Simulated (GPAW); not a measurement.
# BP: what the settings do to the optical spectrum, part 2 of 2

How far do the settings move the optical read-outs of BP?

GPAW 26.7.0; DFT, LDA, plane-wave PAW (GPAW data sets), scalar-relativistic, RPA, optical limit.

So far, electronic dielectric constant ε∞, mean over x, y and z (by symmetry where fewer were run): step 3 (dielectric function, RPA) 9.09.

**7. Scissors of 1.6 eV**

The input, df.py:

```python
from gpaw.response.df import DielectricFunction

df = DielectricFunction('full.gpw', frequencies={'type': 'nonlinear', 'domega0': 0.03, 'omega2': 8},
                        ecut=50,
                        eta=0.15,
                        nbands=24,
                        eshift=1.6,
                        txt='df.txt')
for direction in ['x']:
    df.get_dielectric_function(xc='RPA', direction=direction, filename=f'df_{direction}.csv')
```

On the command line:

```bash
$ OMP_NUM_THREADS=1 python df.py
```

Numbers of over 12 decimals in the logs are rounded to 6 here.

What it wrote:

```text
Using integrator: PointIntegrator
NonLinearFrequencyDescriptor(from 0.000 to 62.066 eV, 492 points)
Nonperiodic BCs:  [False False False]
Using integrator: PointIntegrator
NonLinearFrequencyDescriptor(from 0.000 to 62.066 eV, 492 points)
Nonperiodic BCs:  [False False False]

Calculating chi0 body with:
    Ground state adapter containing:
    Number of spins: 1
    Number of kpoints: 2197
    Number of irreducible kpoints: 84
    Number of completely occupied states: 4
    Number of partially occupied states: 4

    Linear response parametrization:
    q_c: [0.0, 0.0, 0.0]
[...]
Calculating chi0 optical extensions with:
    Ground state adapter containing:
    Number of spins: 1
    Number of kpoints: 2197
    Number of irreducible kpoints: 84
    Number of completely occupied states: 4
    Number of partially occupied states: 4

    Linear response parametrization:
    Number of frequency points: 492
    Planewave cutoff: 50.0
    Number of bands: 24
    Number of planewaves: 15
    Broadening (eta): 0.15
Integrating chi0 head and wings.

Symmetries of q_c:
    Direct symmetries (Uq -> q): 24
    Indirect symmetries (TUq -> q): 24
In total 48 allowed symmetries.

84 groups of equivalent kpoints. 96.176604% reduction.

Integral kind: spectral function wings
```

The job ended after 3.8 s (1 thread of Arm Neoverse V2, shared host; peak memory 0.2 GiB).

Numbers from this step:

| Quantity | Value |
| --- | --- |
| electronic dielectric constant ε∞, mean over x, y and z (by symmetry where fewer were run) | 7.438 |
| main peak of Im epsilon, first axis | 7.287 eV |

The Im ε has structure finer than the step of the table below, so its rows give means over 0.5 eV, whole bins alone (the curve runs from 0 to 14.0 eV). Peaks (eV: height): base run 5.66: 30.1, 6.55: 24.5; scissors of 1.6 eV 7.27: 30.0, 8.15: 24.5.

The runs together. Table of Im ε by photon energy; means over each step:

```tsv
photon energy (eV)	base run	scissors of 1.6 eV
0.5	0.0366	0.0168
1.0	0.0776	0.0346
1.5	0.129	0.0547
2.0	0.203	0.0788
2.5	0.330	0.109
3.0	0.672	0.151
3.5	2.42	0.214
4.0	5.03	0.321
4.5	7.84	0.578
5.0	11.6	1.84
5.5	24.6	4.81
6.0	20.7	7.00
6.5	21.4	10.5
7.0	13.6	21.7
7.5	7.79	23.2
8.0	5.40	21.1
8.5	5.60	15.3
9.0	5.89	8.97
9.5	4.56	5.67
10.0	2.97	5.33
10.5	1.95	6.13
11.0	2.20	4.87
11.5	2.20	3.28
12.0	2.16	2.09
12.5	1.47	2.17
13.0	1.27	2.19
13.5	1.17	2.23
```

ε∞ goes from 9.09 to 7.44 and the main peak goes from 5.69 to 7.29 eV, at about the same cost with the bands' step included (this step alone took 3.8 s, against 3.8 s).

**8. Scissors of 2 eV**

Changes to df.py since step 7:

```diff
@@ -6,3 +6,3 @@
                         nbands=24,
-                        eshift=1.6,
+                        eshift=2.0,
                         txt='df.txt')
```

On the command line:

```bash
$ OMP_NUM_THREADS=1 python df.py
```

What it wrote:

```text
Using integrator: PointIntegrator
NonLinearFrequencyDescriptor(from 0.000 to 62.066 eV, 492 points)
Nonperiodic BCs:  [False False False]
Using integrator: PointIntegrator
NonLinearFrequencyDescriptor(from 0.000 to 62.066 eV, 492 points)
Nonperiodic BCs:  [False False False]

Calculating chi0 body with:
    Ground state adapter containing:
    Number of spins: 1
    Number of kpoints: 2197
    Number of irreducible kpoints: 84
    Number of completely occupied states: 4
    Number of partially occupied states: 4

    Linear response parametrization:
    q_c: [0.0, 0.0, 0.0]
[...]
Calculating chi0 optical extensions with:
    Ground state adapter containing:
    Number of spins: 1
    Number of kpoints: 2197
    Number of irreducible kpoints: 84
    Number of completely occupied states: 4
    Number of partially occupied states: 4

    Linear response parametrization:
    Number of frequency points: 492
    Planewave cutoff: 50.0
    Number of bands: 24
    Number of planewaves: 15
    Broadening (eta): 0.15
Integrating chi0 head and wings.

Symmetries of q_c:
    Direct symmetries (Uq -> q): 24
    Indirect symmetries (TUq -> q): 24
In total 48 allowed symmetries.

84 groups of equivalent kpoints. 96.176604% reduction.

Integral kind: spectral function wings
```

It took 3.8 s on 1 thread; peak memory 0.2 GiB.

Read-outs, printed or worked out from the files:

| Property | Result |
| --- | --- |
| electronic dielectric constant ε∞, mean over x, y and z (by symmetry where fewer were run) | 7.130 |
| main peak of Im epsilon, first axis | 7.685 eV |

The Im ε has structure finer than the step of the table below, so its rows give means over 0.5 eV, whole bins alone (the curve runs from 0 to 14.0 eV). Peaks (eV: height): base run 5.66: 30.1, 6.55: 24.5; scissors of 2 eV 7.67: 30.1, 8.52: 24.3.

The runs together. Table of Im ε by photon energy; means over each step:

```tsv
photon energy (eV)	base run	scissors of 2 eV
0.5	0.0366	0.0143
1.0	0.0776	0.0293
1.5	0.129	0.0460
2.0	0.203	0.0656
2.5	0.330	0.0898
3.0	0.672	0.122
3.5	2.42	0.166
4.0	5.03	0.234
4.5	7.84	0.357
5.0	11.6	0.698
5.5	24.6	2.45
6.0	20.7	5.05
6.5	21.4	7.86
7.0	13.6	11.6
7.5	7.79	24.6
8.0	5.40	20.8
8.5	5.60	21.5
9.0	5.89	13.7
9.5	4.56	7.86
10.0	2.97	5.44
10.5	1.95	5.64
11.0	2.20	5.94
11.5	2.20	4.59
12.0	2.16	3.01
12.5	1.47	1.98
13.0	1.27	2.22
13.5	1.17	2.22
```

ε∞ goes from 9.09 to 7.13 and the main peak goes from 5.69 to 7.69 eV, at about the same cost with the bands' step included (this step alone took 3.8 s, against 3.8 s).

**9. Cost and result**

Times include the step that made the bands; memory is that of the last step alone.

Times are for 1 thread of Arm Neoverse V2, shared host. The runs compared:

```tsv
no.	run	electronic dielectric constant ε∞, mean over x, y and z (by symmetry where fewer were run)	main peak of Im epsilon, first axis (eV)	time	memory (GiB)
1	dielectric function, RPA	9.094	5.686	29 s	0.2
2	scissors of 0.4 eV	8.601	6.086	29 s	0.2
3	scissors of 0.8 eV	8.165	6.487	29 s	0.2
4	scissors of 1.2 eV	7.783	6.885	29 s	0.2
5	scissors of 1.6 eV	7.438	7.287	29 s	0.2
6	scissors of 2 eV	7.130	7.685	29 s	0.2
```

**10. Outcome**

| Quantity | Value |
| --- | --- |
| electronic dielectric constant ε∞, mean over x, y and z (by symmetry where fewer were run) (RPA) | 9.09 |
| main peak of Im epsilon, first axis | 5.69 eV |

In words: ε∞ moves most in “scissors of 2 eV” (-22 %), “scissors of 1.6 eV” (-18 %) and “scissors of 1.2 eV” (-14 %). On the mesh the gap is 1.20 eV and the least direct gap 3.38 eV, so on this mesh the band edges lie at different points. Across the runs of step 9 the electronic dielectric constant ε∞, mean over x, y and z (by symmetry where fewer were run) runs from 7.13 (scissors of 2 eV) to 9.09 (dielectric function, RPA). Excitons and phonon-assisted transitions are missing; LDA gaps are as a rule too small, which pulls the onset down and ε∞ up. The sum runs over mesh points, so small or evenly spaced maxima can still be ripples of the mesh.

[Machine, clock and banner lines and Python warnings are left out of the logs.]

[Logs are printed without paths, hosts, clocks, repeated set-up lines and the standing remarks that a program may print on its own settings, such as how far it seeks lower states.]

[Hosts, paths, dates, database ids (printed as entryN), source tags and the programs' standing remarks are cut or masked in the printed files.]
